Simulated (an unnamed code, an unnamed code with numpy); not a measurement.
## TiO2 (Rutile): Seebeck coefficient, 300 K against p-type doping, fitted and tested on a withheld row

System: TiO2 (Rutile), 2 Ti and 4 O in the cell, space group P4_2/mnm. Cell as run: a = 4.592, b = 4.592, c = 2.939 Å, angles 90.0, 90.0, 90.0°, 6 atoms. From the study “TiO2 (Rutile): band edges, effective masses and transport”.

Method: DFT PBEsol, scalar-relativistic, plane waves, PAW; PAW set soft_1 (unnamed code). Settings shared by all rows: cutoff 600 eV. At 300 K and 1e18 cm⁻³ the electrons give a Lorenz number of 2.19e-8 V²/K², against 1.86e-8 for one parabolic band: non-parabolic or further bands raise it, and so does an edge that the interpolation resolves poorly, so the value is rough. Semilocal functionals usually give gaps that are too small, and light masses that are too light along with them.

Boltzmann transport in rigid bands with a constant relaxation time, without phonon drag. Mean of the diagonal.

Computed values, one withheld:

```csv
p-type doping (cm⁻³),"Seebeck coefficient, 300 K (μV/K)"
1.000e17,808.5
1.000e18,610.1
3.000e18,515.5
1.000e19,412.1
3.000e19,318.4
1.000e20,?
3.000e20,134.4
1.000e21,63.1
```

Q: What Seebeck coefficient, 300 K should the row at p-type doping = 1.000e20 cm⁻³ hold? Fit a suitable law to the other rows.

**Law.** For a non-degenerate semiconductor the Seebeck coefficient moves by (k/e) ln 10 = 198 μV/K for each decade of carriers, a straight line in log10 n. Only rows with |S| over 200 μV/K (a picked bound, near the onset of degeneracy) and past any maximum of |S| are used. In symbols, S = c0 + c1 log10 n, with Seebeck coefficient, 300 K in μV/K.

**Fit.** Least squares on 5 rows: the means are 18.3908 for log10 n and 532.92 for the value; the sums about the means are Sxx = 3.64543 and Sxy = -721.555. So c1 = Sxy/Sxx = -197.934 and c0 = 532.92 − c1 × 18.3908 = 4173.08.

| p-type doping (cm⁻³) | log10 n | computed | fit | computed − fit |
| --- | --- | --- | --- | --- |
| 1.000e17 | 17 | 808.5 | 808.20 | 0.30 |
| 1.000e18 | 18 | 610.1 | 610.27 | -0.17 |
| 3.000e18 | 18.477 | 515.5 | 515.85 | -0.35 |
| 1.000e19 | 19 | 412.1 | 412.33 | -0.23 |
| 3.000e19 | 19.477 | 318.4 | 317.92 | 0.48 |

The slope is -198 μV/K a decade, 100 % of the non-degenerate 198.

**Prediction.** At p-type doping = 1.000e20 cm⁻³, log10 n = 20, so the law predicts 214.40 μV/K. The computed value is 218.3 μV/K, 3.90 above the prediction (1.8 % of it). The row lies beyond the fitted rows, so this is an extrapolation. The miss is 12 times the rms residual of the fit, 0.32.

Measured cost of this study's runs, whether or not they are used above (unnamed code, PBEsol, TiO2, 6 atoms, cutoff 600 eV), all on 4 threads of Arm Neoverse V1, shared host:

| run | k-mesh | dense mesh | runs | wall time |
| --- | --- | --- | --- | --- |
| SCF | 4×4×6 | – | 1 | 1.2 s |
| cell relaxation | 6×6×8 | – | 2 | 8.8 to 11 s each |
| SCF, dense-mesh levels and bands, from a saved state | 6×6×8 | 10×10×16 | 1 | 8.1 s |
| SCF and states at listed k-points, from a saved state | 6×6×8 | – | 1 | 7.7 s |

Each time is that of one step. Some steps read the files of earlier runs, which need not all be listed here.

[Launcher and loader lines and one remark on files are left out of these logs.]

[Logs are printed without paths, hosts, clocks, repeated set-up lines and the standing remarks that a program may print on its own settings, such as how far it seeks lower states.]

[Hosts, paths, dates, database ids (printed as entryN), source tags and the programs' standing remarks are cut or masked in the printed files.]
